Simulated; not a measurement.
**TlBr (Pm-3m): phonons and vibrational spectra**

Aim: the vibrations of TlBr (Pm-3m), their spectra, and whether the structure is stable.

Calculated with an electronic-structure code; DFT PBE, scalar-relativistic, plane waves, PAW; PAW set soft_1.

### Step 1. The structure

Symmetry: Pm-3m, No. 221, cubic system. Conventional cell: a = 3.980 Å, b = 3.980 Å, c = 3.980 Å, α = 90.00°, β = 90.00°, γ = 90.00°. Nearest to Tl lie 8 Br at 3.45 Å. Br has 8 Tl at 3.45 Å nearest. Farther neighbours and most contacts between anions are not listed.

### Step 2. Relaxation

The cell and atoms are relaxed, since residual forces and stress would shift the frequencies.

File input.yaml:

```yaml
crystal:
  lattice:
    - [3.98, 0.0, 0.0]
    - [0.0, 3.98, 0.0]
    - [0.0, 0.0, 3.98]
  atoms:
    - { symbol: Tl, position: [0.0, 0.0, 0.0] }
    - { symbol: Br, position: [0.5, 0.5, 0.5] }
kpoints:
  mp_grid: { grid: [6, 6, 6] }
hamiltonian:
  xc: pbe
  pseudopotentials: { kind: paw, paw: { folder: soft_1 } }
scf:
  occupations: { method: gaussian, width: 0.02 }
output:
  forces: true
  stress: true
  eigenvalues: true
relax:
  adjacent_minimum: "off"
  f_tol: 0.005
  max_steps: 80
  cell: { stress_tol: 0.05 }
```

The run is started by

```bash
dft run input.yaml --threads 4 --pin off --max-ram 7168MiB --backend cpu --events-out ev --progress --plain --runs-dir out
```

Numbers of over 12 decimals in the logs are rounded to 6 here.

The log of the run:

```text
Engine: dft, x86_64-unknown-linux-gnu
Pseudopotentials: kind: paw
Pseudopotential: Tl, paw, valence charge 13, recommended cutoff 420 eV (normal), soft_1/Tl.paw
Pseudopotential: Br, paw, valence charge 7, recommended cutoff 420 eV (normal), soft_1/Br.paw
Functional definition: PBE
  parameter kappa = 0.804
  parameter beta = 0.066725
  exchange = pbe_x(kappa = kappa, mu = beta*pi^2/3)
  correlation = pbe_c(beta = beta)
Crystal: 2 atoms, lattice volume = 63.045 Å³
Basis set: ecut = 420 eV, 1237 PW (Γ), exchange–correlation on 54×54×54 points (8 copies of the dense FFT grid, shifted against one another)
Bands: 14, of which v1, the nominal top of the filled ones, is band 10 counted from 1 (9 counted from 0)
Symmetry: 48 space group operations
Space group: Pm-3m (ITA 221), of the structure as read, at distance tolerance 4.0e-5 Å
k-points: 20 of 216
Non-local potential: Tl, projectors of the file, l = 0: 2, l = 1: 2, l = 2: 2, l = 3: 1
Non-local potential: Br, projectors of the file, l = 0: 2, l = 1: 2, l = 2: 2
PAW form: soft (Blöchl's): semilocal exchange-correlation on the pseudo side does not see the compensation charge
PAW one-centre angular grid: Tl, 590 points (default); XC on 64 Gauss nodes
PAW one-centre angular grid: Br, 110 points (default); XC on 64 Gauss nodes
Initial density: superposition of atomic densities (chi_scale 0.1, normalization cell, long waves kept (reshape's long-wave potential 0.00 eV rms))
Initial wavefunctions: pseudopotential atomic-orbital guess
Functional: x = pbe(κ = 0.804, μ = 0.219515), c = pbe(β = 0.066725)
SCF iter   1: F=—  HF=-14231.576686 eV  |F-HF|=—  |Δ(HF+E_count)|=         —  Δρ=3.01e-2  dr2=1.07e0  ethr=3.10e-3  ⟨swp⟩=6.8  Hψ=1569  notcnv=0
preconditioner: auto → Resta (q_TF=auto, 2.253 Å⁻¹)  ε∞=3.4  [insulator: Δε(μ)=1.374 eV  Ē_g=13.526 eV  σ=0.020 eV  W_gap=1.00  n_scr=18 (ndim 8)  ℏωp=20.9 eV  f_vac=0.000  D(μ)=0.00/eV (n_scr^D=0)  ε∞_Penn≈3.4]
SCF iter   2: F=—  HF=-14231.212498 eV  |F-HF|=—  |Δ(HF+E_count)|=   3.64e-1  Δρ=9.28e-3  dr2=9.48e-2  ethr=3.10e-3  ⟨swp⟩=3.2  Hψ=710  notcnv=0
SCF iter   3: F=—  HF=-14231.180329 eV  |F-HF|=—  |Δ(HF+E_count)|=   3.22e-2  Δρ=3.42e-3  dr2=7.35e-3  ethr=4.74e-4  ⟨swp⟩=2.7  Hψ=575  notcnv=0
SCF iter   4: F=—  HF=-14231.179294 eV  |F-HF|=—  |Δ(HF+E_count)|=   1.03e-3  Δρ=4.39e-4  dr2=1.51e-4  ethr=3.68e-5  ⟨swp⟩=3.0  Hψ=640  notcnv=0
SCF iter   5: F=—  HF=-14231.179414 eV  |F-HF|=—  |Δ(HF+E_count)|=   1.19e-4  Δρ=1.16e-4  dr2=5.58e-6  ethr=7.57e-7  ⟨swp⟩=2.0  Hψ=480  notcnv=0
SCF iter   6: F=—  HF=-14231.179455 eV  |F-HF|=—  |Δ(HF+E_count)|=   4.14e-5  Δρ=2.15e-5  dr2=2.69e-7  ethr=2.79e-8  ⟨swp⟩=2.0  Hψ=458  notcnv=0
SCF iter   7: F=-14231.179456 eV  HF=-14231.179456 eV  |F-HF|=6.94e-9  |Δ(HF+E_count)|=   4.80e-7  Δρ=3.78e-6  dr2=7.39e-9  ethr=5.00e-10  ⟨swp⟩=5.7  Hψ=1337  notcnv=0
SCF 1 converged in 7 iterations: F = -14231.179456 eV  dr2 = 7.39e-9
  greatest PAW one-centre occupation: 0.967 electrons in one spin orbital (limit 2), on the Tl atom at site 0 (counted from 0), in its partial waves of l = 2
relax step   1: F+E_penalty+E_count = -14231.17945561 eV  Δ(F+E_penalty+E_count) = +0.000e0 eV  max|allowed force component| = 2.787e-29 eV/Å  Δτ_max = 0.0000 Å  P = +1.237 GPa  Ω = 63.045 Å³  (7 SCF iters, dr2 threshold 1.00e-7 eV, accepted)
Crystal: 2 atoms, lattice volume = 64.984 Å³
Basis set: ecut = 420 eV, 1309 PW (Γ), exchange–correlation on 54×54×54 points (8 copies of the dense FFT grid, shifted against one another)
Initial density: handed on by an earlier stage of this run
Initial wavefunctions: those handed on with the density
iter 1 solved again at ethr=8.15e-6 eV; its pass at ethr=3.10e-3 eV (dr2=1.63e-3 eV) is discarded
SCF iter   1: F=—  HF=-14231.190367 eV  |F-HF|=—  |Δ(HF+E_count)|=         —  Δρ=8.99e-4  dr2=1.61e-3  ethr=8.15e-6  ⟨swp⟩=2.0  Hψ=2074  notcnv=0
preconditioner: auto → Resta (q_TF=auto, 2.242 Å⁻¹)  ε∞=3.5  [insulator: Δε(μ)=1.964 eV  Ē_g=12.943 eV  σ=0.020 eV  W_gap=1.00  n_scr=18 (ndim 8)  ℏωp=20.6 eV  f_vac=0.000  D(μ)=0.00/eV (n_scr^D=0)  ε∞_Penn≈3.5]
SCF iter   2: F=—  HF=-14231.189860 eV  |F-HF|=—  |Δ(HF+E_count)|=   5.07e-4  Δρ=4.33e-4  dr2=2.95e-4  ethr=8.06e-6  ⟨swp⟩=1.8  Hψ=318  notcnv=0
SCF iter   3: F=—  HF=-14231.189752 eV  |F-HF|=—  |Δ(HF+E_count)|=   1.08e-4  Δρ=1.49e-4  dr2=2.24e-5  ethr=1.48e-6  ⟨swp⟩=2.1  Hψ=334  notcnv=0
SCF iter   4: F=—  HF=-14231.189777 eV  |F-HF|=—  |Δ(HF+E_count)|=   2.47e-5  Δρ=2.64e-5  dr2=3.74e-7  ethr=1.12e-7  ⟨swp⟩=3.0  Hψ=497  notcnv=0
SCF iter   5: F=-14231.189777 eV  HF=-14231.189777 eV  |F-HF|=4.01e-8  |Δ(HF+E_count)|=   2.74e-7  Δρ=7.95e-6  dr2=3.60e-8  ethr=1.00e-9  ⟨swp⟩=5.4  Hψ=1344  notcnv=0
SCF 2 converged in 5 iterations: F = -14231.189777 eV  dr2 = 3.60e-8
relax step   2: F+E_penalty+E_count = -14231.18977724 eV  Δ(F+E_penalty+E_count) = -1.032e-2 eV  max|allowed force component| = 1.381e-29 eV/Å  Δτ_max = 0.0000 Å  P = +0.508 GPa  Ω = 64.984 Å³  energy of the carried Pulay correction = -1.095e-4 eV  (5 SCF iters, dr2 threshold 2.00e-7 eV, accepted)
Crystal: 2 atoms, lattice volume = 66.410 Å³
iter 1 solved again at ethr=3.94e-6 eV; its pass at ethr=3.10e-3 eV (dr2=7.87e-4 eV) is discarded
SCF iter   1: F=—  HF=-14231.192449 eV  |F-HF|=—  |Δ(HF+E_count)|=         —  Δρ=6.45e-4  dr2=8.57e-4  ethr=3.94e-6  ⟨swp⟩=2.0  Hψ=2050  notcnv=0
preconditioner: auto → Resta (q_TF=auto, 2.234 Å⁻¹)  ε∞=3.5  [insulator: Δε(μ)=2.011 eV  Ē_g=12.889 eV  σ=0.020 eV  W_gap=1.00  n_scr=18 (ndim 8)  ℏωp=20.4 eV  f_vac=0.000  D(μ)=0.00/eV (n_scr^D=0)  ε∞_Penn≈3.5]
SCF iter   2: F=—  HF=-14231.192176 eV  |F-HF|=—  |Δ(HF+E_count)|=   2.73e-4  Δρ=3.06e-4  dr2=1.52e-4  ethr=3.94e-6  ⟨swp⟩=2.0  Hψ=321  notcnv=0
SCF iter   3: F=—  HF=-14231.192144 eV  |F-HF|=—  |Δ(HF+E_count)|=   3.21e-5  Δρ=1.07e-4  dr2=1.23e-5  ethr=7.59e-7  ⟨swp⟩=2.1  Hψ=320  notcnv=0
SCF iter   4: F=—  HF=-14231.192142 eV  |F-HF|=—  |Δ(HF+E_count)|=   2.14e-6  Δρ=1.91e-5  dr2=2.07e-7  ethr=6.14e-8  ⟨swp⟩=3.0  Hψ=491  notcnv=0
SCF iter   5: F=-14231.192142 eV  HF=-14231.192142 eV  |F-HF|=2.38e-8  |Δ(HF+E_count)|=   1.49e-7  Δρ=5.79e-6  dr2=2.05e-8  ethr=1.00e-9  ⟨swp⟩=5.0  Hψ=1338  notcnv=0
SCF 3 converged in 5 iterations: F = -14231.192142 eV  dr2 = 2.05e-8
relax step   3: F+E_penalty+E_count = -14231.19214200 eV  Δ(F+E_penalty+E_count) = -2.365e-3 eV  max|allowed force component| = 3.123e-30 eV/Å  Δτ_max = 0.0000 Å  P = +0.050 GPa  Ω = 66.410 Å³  energy of the carried Pulay correction = -1.879e-4 eV  (5 SCF iters, dr2 threshold 2.00e-7 eV, accepted)
[...]
relax step   4: F+E_penalty+E_count = -14231.19215993 eV  Δ(F+E_penalty+E_count) = -1.793e-5 eV  max|allowed force component| = 1.874e-30 eV/Å  Δτ_max = 0.0000 Å  P = +0.003 GPa  Ω = 66.571 Å³  energy of the carried Pulay correction = -1.967e-4 eV  (4 SCF iters, dr2 threshold 6.36e-9 eV, accepted)
Basis set: ecut = 420 eV, 1309 PW (Γ), exchange–correlation on 60×60×60 points (8 copies of the dense FFT grid, shifted against one another)
Initial wavefunctions: pseudopotential atomic-orbital guess (no wavefunctions were taken with the density)
iter 1 solved again at ethr=3.28e-6 eV; its pass at ethr=3.10e-3 eV (dr2=6.56e-4 eV) is discarded
SCF iter   1: F=—  HF=-14231.192365 eV  |F-HF|=—  |Δ(HF+E_count)|=         —  Δρ=4.49e-5  dr2=2.63e-7  ethr=3.28e-6  ⟨swp⟩=2.3  Hψ=2266  notcnv=0
eigensolver tolerance schedule: the retry pair's looser diagonalisation over-reported the residual by 2488.90 of it (diagonalisation noise at an unbounded share of the residual, at the tolerance the schedule requests for it); recorded, not acted on — ethr = c·dr2/N_el stays at c = 1.0e-1
preconditioner: auto → Resta (q_TF=auto, 2.233 Å⁻¹)  ε∞=3.5  [insulator: Δε(μ)=2.000 eV  Ē_g=12.890 eV  σ=0.020 eV  W_gap=1.00  n_scr=18 (ndim 8)  ℏωp=20.4 eV  f_vac=0.001  D(μ)=0.00/eV (n_scr^D=0)  ε∞_Penn≈3.5]
SCF iter   2: F=—  HF=-14231.192370 eV  |F-HF|=—  |Δ(HF+E_count)|=   4.76e-6  Δρ=2.00e-5  dr2=4.18e-8  ethr=1.32e-9  ⟨swp⟩=3.0  Hψ=589  notcnv=0
SCF iter   3: F=—  HF=-14231.192370 eV  |F-HF|=—  |Δ(HF+E_count)|=   2.86e-7  Δρ=9.21e-6  dr2=8.16e-9  ethr=2.09e-10  ⟨swp⟩=2.9  Hψ=477  notcnv=0
SCF iter   4: F=—  HF=-14231.192371 eV  |F-HF|=—  |Δ(HF+E_count)|=   7.18e-8  Δρ=3.10e-7  dr2=6.01e-11  ethr=4.08e-11  ⟨swp⟩=2.1  Hψ=480  notcnv=0
SCF iter   5: F=-14231.192371 eV  HF=-14231.192371 eV  |F-HF|=3.64e-12  |Δ(HF+E_count)|=  4.00e-11  Δρ=8.13e-8  dr2=4.96e-12  ethr=1.00e-12  ⟨swp⟩=5.1  Hψ=1182  notcnv=0
SCF 5 converged in 5 iterations: F = -14231.192371 eV  dr2 = 4.96e-12
relax step   5: F+E_penalty+E_count = -14231.19237056 eV  Δ(F+E_penalty+E_count) = -2.106e-4 eV  max|allowed force component| = 6.738e-31 eV/Å  Δτ_max = 0.0000 Å  P = +0.004 GPa  Ω = 66.571 Å³  stress off target by 3.52e-3 GPa  SCF on the basis re-selected at this cell (its energy is not comparable with the rows above)  (5 SCF iters)
basis re-selected at this cell: Δ(F+E_penalty+E_count) = -2.106e-4 eV, ΔP = +0.001 GPa vs the last step (what re-selecting the basis moved, of the pressure what is left beyond the Pulay correction that the steps carried, after the strain that the cell walked since its last selection, with what the two solves' SCF thresholds leave and, on support functions, any second-order correction that the steps lacked; it is no measure of the basis error at this ecutwfc). The dense FFT grid was sized anew with the basis: this SCF ran on 30×30×30 points, the steps before it on 27×27×27, so part of this shift can come from that change (see relax.cell in the input reference). [rest of the remark cut]
SCF converged after 5 iterations
Free energy (F): -14231.192371 eV
Harris-Foulkes:  -14231.192371 eV  (|F-HF|=3.64e-12)
Internal energy: -14231.192371 eV  (E = F + TS)
E sigma→0 (E₀):  -14231.192371 eV
Fermi energy:    5.528672 eV
--- Per-component energies (eV) ---
  E_band       = -50.909275
  E_kinetic    = 395.868259
  E_local      = -1172.654189  (includes V_loc(G=0)·N_el)
  E_nonlocal   = 367.427556
  E_hartree    = 416.752640
  E_xc         = -383.422113
  E_vxc        = -232.335331  (∫ρ·V_xc dr)
  E_paw        = -12497.072868  (= ΣΔE_a)
  E_vpaw       = -242.720860  (= ΣTr[D̂ρ^β])
  E_aug_tail   = -0.000043  (compensation charges beyond the density's cutoff)
  E_ewald      = -1358.091613
  E_smearing   = -0.000000  (= −TS)
  E_closure    = 0.000000  (closes the sum)
  Σ components = -14231.192371   (vs F -14231.192371, Δ=0.00e0)
--- Forces (eV/Å), atoms counted from 1 ---
  atom   1  Tl     0.00000000    -0.00000000     0.00000000
  atom   2  Br    -0.00000000    -0.00000000    -0.00000000
  max |Σ_I F_I| component: 1.28e-30 eV/Å
--- Stress (GPa, compression-positive) ---
        0.003516      -0.000000       0.000000
        0.000000       0.003516      -0.000000
        0.000000      -0.000000       0.003516
  P = ⅓ Tr σ = 0.0035 GPa (0.035 kbar)
--- Band table (eV; the first three rows and the last of 20) ---
  k-point 0: bands = [... 6 lower, 0.0079, 3.4578, 3.4578, 3.4578, 11.5780, 11.5780, 11.5780, 11.6868]
  k-point 1: bands = [... 6 lower, -0.1667, 3.5602, 3.5602, 3.5750, 9.6803, 11.2591, 11.2591, 11.8618]
  k-point 2: bands = [... 6 lower, -0.5179, 3.7813, 3.7813, 4.0349, 7.6118, 10.6239, 10.6239, 12.3390]
  k-point 19: bands = [... 6 lower, 1.7544, 2.8729, 2.8729, 2.8729, 6.8870, 6.8870, 6.8870, 17.0314]
--- Relaxed structure (4 steps of the walk, 4 accepted, 1 SCFs on fresh bases) ---
  F+E_penalty+E_count = -14231.19237056 eV   max|allowed force component| = 6.738e-31 eV/Å   (the final SCF, on the basis selected at the relaxed cell)
  cell:  # Å, volume = 66.5705 Å³
    - [4.052851, 0, 0]
    - [0, 4.052851, 0.0]
    - [0, 0.0, 4.052851]
  atoms:
    - { symbol: Tl, position: [0, 0, 0] }
    - { symbol: Br, position: [0.5, 0.5, 0.5] }
```

Wall time 11 s (4 threads of Intel Xeon at 2.50GHz (Skylake/Cascade Lake), shared host); peak memory 0.36 GiB; 15 s of CPU time.

Relaxation path:

```
step  energy less that of the first step (eV)  largest force component (eV/Å)  pressure (GPa)  volume (Å³)
   1                                   0.0000                          0.0000            1.24        63.04
   2                                  -0.0103                          0.0000            0.51        64.98
   3                                  -0.0127                          0.0000            0.05        66.41
   4                                  -0.0127                          0.0000            0.00        66.57
  5*                                  -0.0129                          0.0000            0.00        66.57
```

Relaxation steps marked * repeat the geometry before them on a plane-wave basis chosen anew for their cell, so energy and pressure can jump there.

Forces are held to the 48 operations that the run works with; a distortion that breaks them can't arise in this run.

```
conventional cell, symmetrised  before  after  change
                         a (Å)   3.980  4.053  +1.8 %
                         b (Å)   3.980  4.053  +1.8 %
                         c (Å)   3.980  4.053  +1.8 %
              volume (Å³/atom)   31.52  33.29  +5.6 %
```

The relaxed structure:

```cif
data_structure
_symmetry_space_group_name_H-M 'P 1'
_symmetry_Int_Tables_number 1
_cell_length_a 4.0529
_cell_length_b 4.0529
_cell_length_c 4.0529
_cell_angle_alpha 90.000
_cell_angle_beta 90.000
_cell_angle_gamma 90.000
_cell_volume 66.57
loop_
_atom_site_label
_atom_site_type_symbol
_atom_site_fract_x
_atom_site_fract_y
_atom_site_fract_z
_atom_site_occupancy
Tl1 Tl 0.00000 0.00000 0.00000 1
Br2 Br 0.50000 0.50000 0.50000 1
```

Numbers from this step:

```
pressure           : 0.003516 GPa
gap on the k-mesh  : 2.000 eV
volume per atom    : 33.29 Å³
direct gap on mesh : 2.000 eV
```

In this step the volume went from 31.52 to 33.29 Å³/atom.

### Step 3. Relaxing to small forces for the phonons

Phonons need a cell at rest on their own settings, so the relaxation is repeated with tight tolerances on forces and stress on the k mesh and occupations of the first response run.

input.yaml, the sections that differ from step 2:

```yaml
crystal:
  lattice:
    - [4.0528514083, 0.0, 0.0]
    - [0.0, 4.0528514083, 0.0]
    - [0.0, 0.0, 4.0528514083]
  atoms:
    - { symbol: Tl, position: [0.0, 0.0, 0.0] }
    - { symbol: Br, position: [0.5, 0.5, 0.5] }
scf:
  occupations: { method: fixed }
relax:
  adjacent_minimum: "off"
  f_tol: 0.001
  max_steps: 60
  cell: { stress_tol: 0.01 }
# kpoints, hamiltonian, output: as in step 2
```

The log of the run:

```text
[...]
Crystal: 2 atoms, lattice volume = 66.571 Å³
Basis set: ecut = 420 eV, 1309 PW (Γ), exchange–correlation on 60×60×60 points (8 copies of the dense FFT grid, shifted against one another)
Bands: 14, of which v1, the nominal top of the filled ones, is band 10 counted from 1 (9 counted from 0)
Symmetry: 48 space group operations
[...]
k-points: 20 of 216
[...]
k-point 19: bands = [... 6 lower, 1.7544, 2.8729, 2.8729, 2.8729, 6.8870, 6.8870, 6.8870, 17.0314]
--- Relaxed structure (1 steps of the walk, 1 accepted, 1 SCFs on fresh bases) ---
[...]
cell:  # Å, volume = 66.5705 Å³
    - [4.0528514083, 0.0, 0.0]
    - [0.0, 4.0528514083, 0.0]
    - [0.0, 0.0, 4.0528514083]
  atoms:
    - { symbol: Tl, position: [0.0, 0.0, 0.0] }
    - { symbol: Br, position: [0.500000, 0.500000, 0.500000] }
[key lines of the parts left out:]
SCF converged after 8 iterations
Free energy (F): -14231.192371 eV
Fermi energy:    4.528851 eV
P = ⅓ Tr σ = 0.0035 GPa (0.035 kbar)
```

Elapsed: 6 s, on 4 threads; peak memory 0.36 GiB; 8.1 s of CPU time.

Little changed from the start: no atom moved by 0.005 Å and no cell edge by 0.1 %.

The forces vanish by symmetry and the pressure is 0.004 GPa, within the tolerances set. The cell now holds 33.29 Å³/atom.

(Continued in part 2 of 2.)

[Logs are printed without paths, hosts, clocks, repeated set-up lines and the standing remarks that a program may print on its own settings, such as how far it seeks lower states.]

[Hosts, paths, dates, database ids (printed as entryN), source tags and the programs' standing remarks are cut or masked in the printed files.]
